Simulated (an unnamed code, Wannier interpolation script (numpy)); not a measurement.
# Strain and the Hall conductivities of HfOs, part 2 of 2

Aim: follow the Hall conductivities of HfOs as the cell is strained.

unnamed code; PBE, plane waves, spinors with spin–orbit coupling; Wannier interpolation.

So far. Step 5 (The state with spin–orbit coupling, the unnamed code): The run, held to time reversal, converged; its Fermi energy lies at 22.54 eV on this program's zero. Step 6 (The Wannier set): The run wrote the overlaps, projections and energies for the next step.

### 8. The state with spin–orbit coupling, the unnamed code

Level of this step: PBE plane-wave DFT on spinors with spin-orbit coupling, PAW potentials (unnamed code).

The cell is changed (volume strain -0.060, counted from the unstrained cell), and the chain is run anew.

The cell differs from the one that the last finished run ended in (a 3.303 → 3.173 Å, b 3.303 → 3.173 Å, c 3.303 → 3.173 Å).

input.yaml

```yaml
crystal:
  lattice:
    - [3.17287941, 0.0, 0.0]
    - [0.0, 3.17287941, 0.0]
    - [0.0, 0.0, 3.17287941]
  atoms:
    - { symbol: Hf, position: [0.0, 0.0, 0.0] }
    - { symbol: Os, position: [0.5, 0.5, 0.5] }
kpoints:
  mp_grid: { grid: [7, 7, 7] }
  band_path:
    path:
      - [0.0, 0.0, 0.0]
      - [0.0, 0.5, 0.0]
      - [0.5, 0.5, 0.0]
      - [0.0, 0.0, 0.0]
      - [0.5, 0.5, 0.5]
      - [0.0, 0.5, 0.0]
    npoints: 15
scf:
  occupations: { method: fermi_dirac, width: 0.05 }
  n_extra_bands: 26
  max_iter: 120
hamiltonian:
  xc: pbe
magnetization:
  noncollinear: true
  spin_orbit: true
output:
  write_bands: true
  eigenvalues: true
checkpoint:
  write: ck
```

Started as:

```sh
> dft run input.yaml --threads 2 --pin off --max-ram 5120MiB --backend cpu --events-out ev --progress --plain --runs-dir out
```

Numbers of over 12 decimals in the logs are rounded to 6 here.

Output:

```text
[...]
Crystal: 2 atoms, lattice volume = 31.942 Å³
Basis set: ecut = 420 eV, 619 PW (Γ)
Bands: 68, of which v1, the nominal top of the filled ones, is band 42 counted from 1 (41 counted from 0)
Symmetry: 48 space group operations + 48 with time reversal
[...]
k-points: 20 of 343
Projection manifold: j_resolved (fully-relativistic pseudo-atomic orbitals)
[...]
k-point 0: bands = [... 38 lower, 23.6038, 23.6038, 24.2116, 24.2116, 28.2331, 28.2331, 28.2331, 28.2331, ... 22 higher]
  k-point 1: bands = [... 38 lower, 23.6757, 23.6757, 24.2488, 24.2488, 27.5584, 27.5584, 28.4211, 28.4211, ... 22 higher]
  k-point 2: bands = [... 38 lower, 23.7674, 23.7674, 24.5080, 24.5080, 26.0642, 26.0642, 27.6629, 27.6629, ... 22 higher]
  k-point 19: bands = [... 38 lower, 23.2604, 23.2604, 23.4667, 23.4667, 26.5098, 26.5098, 26.6165, 26.6165, ... 22 higher]
[key lines of the parts left out:]
SCF converged after 8 iterations
Magnetization: |M| = 0.0000 μB,  M = (+0.0000, +0.0000, +0.0000) μB
Free energy (F): -27154.997929 eV
Fermi energy:    25.312525 eV
```

The job ended after 17 s (2 threads of Arm Neoverse V1, shared host; peak memory 0.5 GiB).

Read from the output:

```yaml
fermi_energy: 25.31 eV
```

The run, held to time reversal, converged; its Fermi energy lies at 25.31 eV on this program's zero.

### 9. The Wannier set

The Wannier step is made anew for this run.

Trial orbitals: Hf 6s, Hf 6p, Hf 5d, Os 6s, Os 6p and Os 5d (36 spinor functions). The windows are counted from the Fermi energy of the run before: outer to 39.2 eV above it, frozen to 3.0 eV.

input.yaml, the sections that differ from step 8:

```yaml
kpoints:
  mp_grid: { grid: [7, 7, 7] }
checkpoint:
  read: ck
output:
  wannier:
    kmesh: [4, 4, 4]
    projections:
      - { species: Hf, l: s, shell: 6 }
      - { species: Hf, l: p, shell: 6 }
      - { species: Hf, l: d, shell: 5 }
      - { species: Os, l: s, shell: 6 }
      - { species: Os, l: p, shell: 6 }
      - { species: Os, l: d, shell: 5 }
    seedname: w
    disentanglement: { window: [16.05, 64.54], frozen_window: [16.05, 28.31] }
# crystal, scf, hamiltonian, magnetization: as in step 8
```

Output:

```text
[...]
Crystal: 2 atoms, lattice volume = 31.942 Å³
Basis set: ecut = 420 eV, 619 PW (Γ)
Bands: 68, of which v1, the nominal top of the filled ones, is band 42 counted from 1 (41 counted from 0)
Symmetry: 48 space group operations + 48 with time reversal
[...]
k-points: 20 of 343
Projection manifold: j_resolved (fully-relativistic pseudo-atomic orbitals)
[...]
k-point 0: bands = [... 38 lower, 23.6037, 23.6037, 24.2116, 24.2116, 28.2331, 28.2331, 28.2331, 28.2331, ... 22 higher]
  k-point 1: bands = [... 38 lower, 23.6757, 23.6757, 24.2488, 24.2488, 27.5584, 27.5584, 28.4211, 28.4211, ... 22 higher]
  k-point 2: bands = [... 38 lower, 23.7674, 23.7674, 24.5080, 24.5080, 26.0642, 26.0642, 27.6628, 27.6628, ... 22 higher]
  k-point 19: bands = [... 38 lower, 23.2604, 23.2604, 23.4667, 23.4667, 26.5097, 26.5097, 26.6165, 26.6165, ... 22 higher]
[key lines of the parts left out:]
SCF converged after 2 iterations
Magnetization: |M| = 0.0000 μB,  M = (+0.0000, +0.0000, +0.0000) μB
Free energy (F): -27154.997929 eV
Fermi energy:    25.312498 eV
```

Run time: 31 s. Hardware: 2 threads; peak memory 0.74 GiB; 59 s of CPU time.

The run warns that some states missed the solver's threshold; the test on the path below shows whether that reached the model.

The run wrote the overlaps, projections and energies for the next step.

### 10. Berry-phase sums

The script again builds its own model from the overlaps and sums it.

berry.in

```
seed = w
model = projections
fermi_energy = 25.31252
temperature = 300
threads = 2
electrons = 12
meshes = 20 20 20  44 44 44  68 68 68
reduce_mesh = true
outer_window = 16.05 63.43
frozen_window = 16.05 28.31
subspace_iterations = 15
spread_steps = 150
start = atomic
broadening = 0.1
bands_file = bands.tsv
path = 0 0 0  0 0.5 0  0.5 0.5 0  0 0 0  0.5 0.5 0.5  0 0.5 0
check_window = 1.5
```

Started as:

```sh
> python berry.py berry.in
```

Output:

```text
Wannier interpolation of Berry-phase quantities

 bands 102, functions 36, k-points 64 (4 4 4), neighbours 6
 states in the outer window: 58 to 70; frozen: 16 to 20
 subspace: Omega_I = 34.6577 A^2 after 15 iterations; least singular value of the projections 3.82e-02; spread descent 121 steps; share on the trial orbitals 0.9875
 total spread 41.9309 A^2
   n      centre (A)                     spread (A^2)
   1   -0.0003    0.9023    0.0000     1.3361
   2    0.0000   -0.9022    0.0000     1.3361
   3   -0.0001    0.0000   -0.9023     1.3361
   4    0.0000    0.0000   -0.9022     1.3360
   5    0.9023    0.0002    0.0000     1.3361
   6    0.9023    0.0000    0.0000     1.3361
[...]
sums are averaged over 96 operations of the point group (48 with time reversal)
 Fermi level of the model for 12 electrons at 300 K: 25.5136 eV (+201 meV from the typed one)

 bands on the path within 1.5 eV of the Fermi level: miss against the run's own, r.m.s. 35.8 meV, largest 154 meV (578 levels)
 model ready after 17 s

 anomalous Hall conductivity at the Fermi level (S/cm)
   mesh            T = 0: yz          zx          xy    |  T: yz          zx          xy       seconds   points summed
   20   20   20          0.0         0.0         0.0  |         0.0         0.0         0.0      12.5      8000
   44   44   44          0.0         0.0         0.0  |         0.0         0.0         0.0       5.9      3584
   68   68   68          0.0         0.0         0.0  |         0.0         0.0         0.0      16.8     10560
 mesh 20 20 20: spin Hall z:xy x:yz y:zx      78.7      78.7      78.7; orbital    3174.7    3174.7    3174.7; Nernst   0.000   0.000   0.000
 mesh 44 44 44: spin Hall z:xy x:yz y:zx      79.4      79.4      79.4; orbital    3185.4    3185.4    3185.4; Nernst   0.000   0.000   0.000
 mesh 68 68 68: spin Hall z:xy x:yz y:zx      79.1      79.1      79.1; orbital    3207.3    3207.3    3207.3; Nernst   0.000   0.000   0.000
 largest part removed by the averaging on the shifted mesh 20 20 20 (noise of model and mesh): ahc 0, shc 19, ohc 305

 at the Fermi level, T = 300 K: states below 12.001, density of states 0.305 /eV a cell
[...]
plasma energies xx yy zz (eV):    4.500    4.500    4.500
[...]
spin Hall conductivity ((hbar/e) S/cm); rows current, columns field
   x         0.0        0.0        0.0
             0.0        0.0       79.1
             0.0      -79.1        0.0
   y         0.0        0.0      -79.1
             0.0        0.0        0.0
            79.1        0.0        0.0
   z         0.0       79.1        0.0
           -79.1        0.0        0.0
             0.0        0.0        0.0
 orbital (atom-centred) Hall conductivity ((hbar/e) S/cm); rows current, columns field
   x         0.0        0.0        0.0
             0.0        0.0     3207.3
             0.0    -3207.3        0.0
   y         0.0        0.0    -3207.3
             0.0        0.0        0.0
          3207.3        0.0        0.0
   z         0.0     3207.3        0.0
         -3207.3        0.0        0.0
             0.0        0.0        0.0
[...]
done after 52 s
```

It took 53 s on 2 threads; peak memory 0.43 GiB.

Counting electrons on the dense mesh moves the Fermi energy by +201 meV from the typed one; the mesh and smearing of the self-consistent run and the miss of the model all enter. All sums of the script use the moved value.

The model follows the run's bands within 1.5 eV of the Fermi energy to 36 meV r.m.s. and 154 meV at worst, inside the 50 and 400 meV that were set as limits.

On the meshes from coarse to fine the spin Hall component z:xy at 300 K reads 79, 79 and 79 (hbar/e) S/cm. The last step changes it by under 1 %, so at the Fermi energy the sum has settled for this model.

### 11. The runs together

| run | spin Hall conductivity ((hbar/e) S/cm) | miss along the path near the Fermi energy, r.m.s. (eV) | core-minutes |
| --- | --- | --- | --- |
| unstrained | 84 | 0.0320 | 3.3 |
| volume strain -0.060 | 79 | 0.0358 | 3.4 |

The runs together, line z:xy. The spin Hall conductivity, z:xy by shift of the Fermi energy, zero at the neutral filling; values in (hbar/e) S/cm:

| shift of the Fermi energy (eV) | unstrained | volume strain -0.060 |
| --- | --- | --- |
| -1.50 | 299 | 188 |
| -1.35 | 174 | 112 |
| -1.20 | 116 | 112 |
| -1.05 | 119 | 150 |
| -0.95 | 161 | 161 |
| -0.80 | 187 | 189 |
| -0.65 | 202 | 183 |
| -0.50 | 182 | 134 |
| -0.35 | 139 | 106 |
| -0.20 | 106 | 89.3 |
| -0.05 | 90.1 | 80.3 |
| 0.00 | 83.8 | 79.1 |
| 0.05 | 77.6 | 78.2 |
| 0.20 | 72.3 | 82.4 |
| 0.35 | 74.3 | 102 |
| 0.50 | 119 | 164 |
| 0.65 | 337 | 403 |
| 0.80 | 478 | 843 |
| 0.95 | 577 | 614 |
| 1.05 | 676 | 638 |
| 1.20 | 908 | 919 |
| 1.35 | 997 | 1109 |
| 1.50 | 963 | 1109 |

The three components z:xy, x:yz and y:zx, in (ħ/e) S/cm:

| run | z:xy | x:yz | y:zx |
| --- | --- | --- | --- |
| unstrained | 84 | 84 | 84 |
| volume strain -0.060 | 79 | 79 | 79 |

### 12. Summary of results

* spin Hall conductivity z:xy, unstrained: 84 (hbar/e) S/cm
* spin Hall conductivity z:xy, volume strain -0.060: 79 (hbar/e) S/cm

In words: The three components, equal by symmetry, span 79 to 84 (ħ/e) S/cm over the 2 runs whose values stand. Atoms moved with the cell and were not relaxed. Some of the Wannier steps also ran the program's own minimisation, which adds to their cost and isn't used in the sums. Only the intrinsic part is computed; wherever there are carriers, scattering adds side-jump and skew parts of either sign.

[Logs and program files are shortened in this print: banners, set-up blocks, solver, clock and traceback lines can be left out without a mark of their own.]

[Logs are printed without paths, hosts, clocks, repeated set-up lines and the standing remarks that a program may print on its own settings, such as how far it seeks lower states.]

[Hosts, paths, dates, database ids (printed as entryN), source tags and the programs' standing remarks are cut or masked in the printed files.]

[Where a cell is said to come from a database of computed structures, the database is the Materials Project.]

[Lattice constants of own cells that a recipe calls measured were typed without a cited source.]
